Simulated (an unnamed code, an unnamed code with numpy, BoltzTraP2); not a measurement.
## CSO: Seebeck coefficient, 900 K against p-type doping, fitted and tested on a withheld row

System: CSO, 1 C, 1 S and 1 O in the cell, space group R3m. Cell as run: a = 4.249, b = 4.249, c = 4.249 Å, angles 99.8, 99.8, 99.8°, 3 atoms. From the study “CSO: band edges, effective masses and transport”.

Method: DFT PBEsol, scalar-relativistic, plane waves, PAW (unnamed code). Settings shared by all rows: cutoff 420 eV. Semilocal functionals usually give gaps that are too small, and light masses that are too light along with them.

Boltzmann transport in rigid bands with a constant relaxation time, without phonon drag. Mean of the diagonal.

The table, with one value held back:

```csv
p-type doping (cm⁻³),"Seebeck coefficient, 900 K (μV/K)"
1.000e17,1111.8
1.000e18,913.3
3.000e18,818.7
1.000e19,714.9
3.000e19,620.3
1.000e20,516.5
3.000e20,421.9
1.000e21,?
```

Fit the rows given and predict the Seebeck coefficient, 900 K at p-type doping = 1.000e21 cm⁻³.

**Law.** For a non-degenerate semiconductor the Seebeck coefficient moves by (k/e) ln 10 = 198 μV/K for each decade of carriers, a straight line in log10 n. Only rows with |S| over 200 μV/K (a picked bound, near the onset of degeneracy) and past any maximum of |S| are used. In symbols, S = c0 + c1 log10 n, with Seebeck coefficient, 900 K in μV/K.

**Fit.** Least squares on 7 rows: the means are 18.9187 for log10 n and 731.057 for the value; the sums about the means are Sxx = 8.63634 and Sxy = -1713.58. So c1 = Sxy/Sxx = -198.415 and c0 = 731.057 − c1 × 18.9187 = 4484.82.

```csv
p-type doping (cm⁻³),log10 n,computed,fit,computed − fit
1.000e17,17,1111.8,1111.76,0.04
1.000e18,18,913.3,913.35,-0.05
3.000e18,18.477,818.7,818.71,-0.01
1.000e19,19,714.9,714.93,-0.03
3.000e19,19.477,620.3,620.29,0.01
1.000e20,20,516.5,516.52,-0.02
3.000e20,20.477,421.9,421.88,0.02
```

The slope is -198 μV/K a decade, 100 % of the non-degenerate 198.

**Prediction.** At p-type doping = 1.000e21 cm⁻³, log10 n = 21, so the law predicts 318.10 μV/K. The computed value is 318.3 μV/K, 0.20 above the prediction (0.1 % of it). The row lies beyond the fitted rows, so this is an extrapolation. The miss is 6.6 times the rms residual of the fit, 0.03.

Wall times in the study that this comes from, which may hold more runs than are used here (unnamed code, PBEsol, CSO, 3 atoms, k-mesh 6×6×6, cutoff 420 eV), all on 2 threads of Arm Neoverse V2, shared host:

| run | dense mesh | runs | wall time |
| --- | --- | --- | --- |
| SCF | – | 1 | 1.4 s |
| cell relaxation | – | 3 | 6.2 to 19 s each |
| SCF, dense-mesh levels and bands, from a saved state | 18×18×18 | 1 | 20 s |
| SCF and states at listed k-points, from a saved state | – | 3 | 2.3 to 6.8 s each |

[Launcher and loader lines and one remark on files are left out of these logs.]

[Logs are printed without paths, hosts, clocks, repeated set-up lines and the standing remarks that a program may print on its own settings, such as how far it seeks lower states.]

[Hosts, paths, dates, database ids (printed as entryN), source tags and the programs' standing remarks are cut or masked in the printed files.]
